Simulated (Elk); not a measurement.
# Optical response of NaYbS2, part 2 of 2

Aim: the dielectric function of NaYbS2, and the optical constants that follow from it.

Elk 11.2.3 (patched build); DFT, PBE, all-electron APW+lo, Dirac cores, scalar-relativistic bands, independent-particle optical response without local fields.

So far. Step 2 (Ground state): There are states at the Fermi level within the smearing, so the occupations stay smeared and the carriers get a Drude term.

### 3. Independent particles

With the density converged, the vertical transitions are summed over the zone.

This step: DFT, PBE, all-electron APW+lo, Dirac cores, scalar-relativistic bands, independent-particle optical response without local fields (Elk 11.2.3 (patched build)).

elk.in reads:

```
tasks
  121

optcomp
  1 1
  3 3

intraband
  .true.

xctype
  20

nempty
  8

lorbcnd
  .true.

rgkmax
  7.0

spinpol
  .true.

reducebf
  0.5

swidth
  0.0073499

wplot
  400 100 0
  0.0 0.55124

sppath
  './'

avec
  3.6860997787 2.1281706995 12.4318782653
  -3.6860997787 2.1281706995 12.4318782653
  0.0000000000 -4.2563413990 12.4318782653

atoms
  3
  'Yb.in'
  1
  0.0000000000 0.0000000000 0.0000000000   0.000 0.000 0.001
  'S.in'
  2
  0.7427700000 0.7427700000 0.7427700000   0.000 0.000 0.000
  0.2572300000 0.2572300000 0.2572300000   0.000 0.000 0.000
  'Na.in'
  1
  0.5000000000 0.5000000000 0.5000000000   0.000 0.000 0.000

ngridk
  6 6 6

vkloff
  0.5000 0.5000 0.5000
```

Run with:

```bash
$ OMP_NUM_THREADS=2 elk
```

Log:

```text
┌─────────────────────────────────┐
│ Elk code version 11.2.3 started │
└─────────────────────────────────┘

Info(readinput): the functional depends on the density's gradient
 muffin-tin radial points multiplied by    2.00000
 (not where nrmtscf is given)

┌────────────────────┐
│ Current task : 121 │
└────────────────────┘

Warning(init1): few empty states an atom for a second variation :    8.000000000
 they are its basis, with spin, DFT+U, afieldc (12 by default), in Hartree-Fock and RDMFT; 30 and more for pressures

Info(dielectric):
 dielectric tensor written to EPSILON_ij.OUT
 optical conductivity written to SIGMA_ij.OUT
 plasma frequency written to PLASMA_ij.OUT
 for components
  i = 1, j = 1
  i = 3, j = 3

┌──────────────────┐
│ Elk code stopped │
└──────────────────┘
```

The job ended after 7.9 s (2 threads of Arm Neoverse V2, shared host; peak memory 0.06 GiB).

Read-outs, printed or worked out from the files:

| Item | Value |
| --- | --- |
| Drude plasma energy, first axis | 1.581 eV |

The Im ε has structure finer than the step of the table below, so its rows give means over 0.5 eV, whole bins alone (the curve runs from 0.3 to 15.0 eV). Peaks (eV: height): E ∥ x 7.69: 7.09; E ∥ z 1.65: 4.33, 6.71: 7.21.

Sum at mesh points, not converged in k. Table of Im ε by photon energy; means over each step:

```csv
photon energy (eV),E ∥ x,E ∥ z
1.0,3.58,2.05
1.5,3.00,3.75
2.0,1.41,2.41
2.5,0.944,1.51
3.0,1.81,1.61
3.5,2.92,1.68
4.0,3.51,2.32
4.5,3.44,3.01
5.0,3.57,3.68
5.5,3.92,4.65
6.0,4.50,5.32
6.5,5.65,6.58
7.0,6.50,6.26
7.5,6.61,6.32
8.0,6.58,5.75
8.5,5.20,5.22
9.0,4.14,4.37
9.5,2.90,3.02
10.0,2.35,2.79
10.5,2.40,2.94
11.0,2.09,2.25
11.5,1.91,1.77
12.0,1.68,1.46
12.5,1.27,1.10
13.0,1.02,0.940
13.5,0.916,0.919
14.0,0.753,0.778
14.5,0.665,0.791
```

Values under 1 per cm are given as 1; sum at mesh points, not converged in k. Table of absorption coefficient by photon energy:

```csv
photon energy (eV),E ∥ x (1/cm),E ∥ z (1/cm)
0.5,1.4e5,55190
1.0,95311,39848
1.5,1.2e5,1.2e5
2.0,71242,1.2e5
2.5,51550,84242
3.0,1.1e5,1.1e5
3.5,2.2e5,1.3e5
4.0,3.1e5,2.0e5
4.5,3.5e5,2.7e5
5.0,3.9e5,3.7e5
5.5,4.7e5,5.1e5
6.0,5.9e5,6.7e5
6.5,7.6e5,8.9e5
7.0,1.0e6,1.0e6
7.5,1.2e6,1.2e6
8.0,1.4e6,1.4e6
8.5,1.6e6,1.5e6
9.0,1.6e6,1.6e6
9.5,1.5e6,1.5e6
10.0,1.3e6,1.3e6
10.5,1.4e6,1.6e6
11.0,1.4e6,1.5e6
11.5,1.4e6,1.4e6
12.0,1.4e6,1.4e6
12.5,1.4e6,1.3e6
13.0,1.2e6,1.1e6
13.5,1.2e6,1.1e6
14.0,1.1e6,1.0e6
14.5,9.6e5,9.2e5
```

Sum at mesh points, not converged in k. Reflectivity at normal incidence against photon energy; read off at these points:

```csv
photon energy (eV),E ∥ x (%),E ∥ z (%)
0.50,52.4,21.8
1.00,18.0,19.4
1.50,17.1,22.9
2.00,10.5,13.3
2.50,14.6,14.6
3.00,19.0,15.4
3.50,19.9,16.9
4.00,20.8,19.5
4.50,19.1,20.6
5.00,19.9,21.4
5.50,20.6,24.1
6.00,22.6,25.2
6.50,26.0,28.5
7.00,29.0,28.5
7.50,29.8,30.5
8.00,34.7,33.1
8.44,39.4,33.6
8.50,39.1,33.9
9.00,38.7,36.7
9.22,40.3,38.0
9.41,39.5,38.7
9.50,38.8,38.3
10.00,31.8,26.3
10.50,31.1,34.9
11.00,32.3,35.2
11.50,28.8,36.3
12.00,33.5,36.0
12.26,34.6,37.6
12.50,38.5,37.0
12.56,38.7,36.5
13.00,31.3,29.1
13.50,31.7,27.1
14.00,29.8,25.5
14.50,25.0,17.4
```

The loss function −Im 1/ε at q → 0 has structure finer than the step of the table below, so its rows give means over 0.5 eV, whole bins alone (the curve runs from 0.3 to 15.0 eV). Peaks (eV: height): E ∥ x 0.79: 0.224; E ∥ z 14.25: 1.37.

Sum at mesh points, not converged in k. Table of loss function −Im 1/ε at q → 0 by energy loss; means over each step:

```csv
energy loss (eV),E ∥ x,E ∥ z
1.0,0.186,0.0526
1.5,0.150,0.0817
2.0,0.104,0.122
2.5,0.0391,0.0656
3.0,0.0465,0.0616
3.5,0.0730,0.0543
4.0,0.0903,0.0598
4.5,0.106,0.0701
5.0,0.103,0.0821
5.5,0.107,0.0893
6.0,0.109,0.104
6.5,0.108,0.110
7.0,0.128,0.145
7.5,0.140,0.149
8.0,0.151,0.174
8.5,0.182,0.190
9.0,0.212,0.212
9.5,0.275,0.282
10.0,0.374,0.350
10.5,0.380,0.301
11.0,0.415,0.354
11.5,0.462,0.419
12.0,0.476,0.492
12.5,0.547,0.626
13.0,0.760,0.877
13.5,0.867,0.969
14.0,1.11,1.20
14.5,1.40,1.27
```

From ε follow the optical constants at some laser and lamp lines:

```csv
wavelength (nm),n x,k x,R (%) x,1/α x,n z,k z,R (%) z,1/α z
1064,1.96,0.804,16.6,105 nm,2.56,0.459,20.6,184 nm
800,1.99,0.794,16.8,80 nm,2.52,0.829,22.9,77 nm
450,2.37,0.246,16.9,145 nm,2.22,0.377,15.6,95 nm
405,2.49,0.403,19.3,80 nm,2.24,0.349,15.6,92 nm
365,2.47,0.593,20.2,49 nm,2.31,0.356,16.6,82 nm
308,2.38,0.763,20.7,32 nm,2.46,0.505,19.5,49 nm
193,2.44,1.102,25.2,14 nm,2.45,1.298,27.9,12 nm
```

A polished face would reflect 13 % of daylight and look faintly blue (CIE x = 0.290, y = 0.303 under D65).

### 4. Outcome

* Drude plasma energy, first axis: 1.58 eV

At this level (PBE, independent particles) NaYbS2 is a metal with a Drude plasma energy of 1.6 eV along x and 0.9 eV along z. The mesh is too coarse to trust the carriers' weight, the reflectivity or the colour to better than tens of per cent. Along x the bare Drude plasma energy is 1.6 eV; Re ε first rises through zero at 0.73 eV, far lower, because interband transitions screen the carriers. Im ε is 4.9 there, so the loss peak at that energy is weak. A polished face would reflect 13 % of daylight and look faintly blue (CIE x = 0.290, y = 0.303 under D65). The carriers' damping of 0.2 eV is typed, not computed; at 0.8 eV the carriers give 22 % of Im ε along the first axis; the rest comes from the sum over bands, which at low energy also holds close bands and the noise of the mesh. Open f shells are treated without a Hubbard term, which puts f bands too near the Fermi level. Spin-orbit coupling is left out although heavy atoms are present. The magnetic state comes from one start and need not be the lowest. The sum runs over mesh points 0.31 Å⁻¹ apart with no interpolation, so peaks are partly noise of the mesh, and the Drude plasma energy, a sum over the Fermi surface, isn't converged. Besides steps told in other documents, this task had 2 steps that ran out of time and 1 run with a known fault of program or setting; those not told in a step above aren't shown.

[Machine, clock and banner lines and Python warnings are left out of the logs.]

[Logs are printed without paths, hosts, clocks, repeated set-up lines and the standing remarks that a program may print on its own settings, such as how far it seeks lower states.]

[Hosts, paths, dates, database ids (printed as entryN), source tags and the programs' standing remarks are cut or masked in the printed files.]
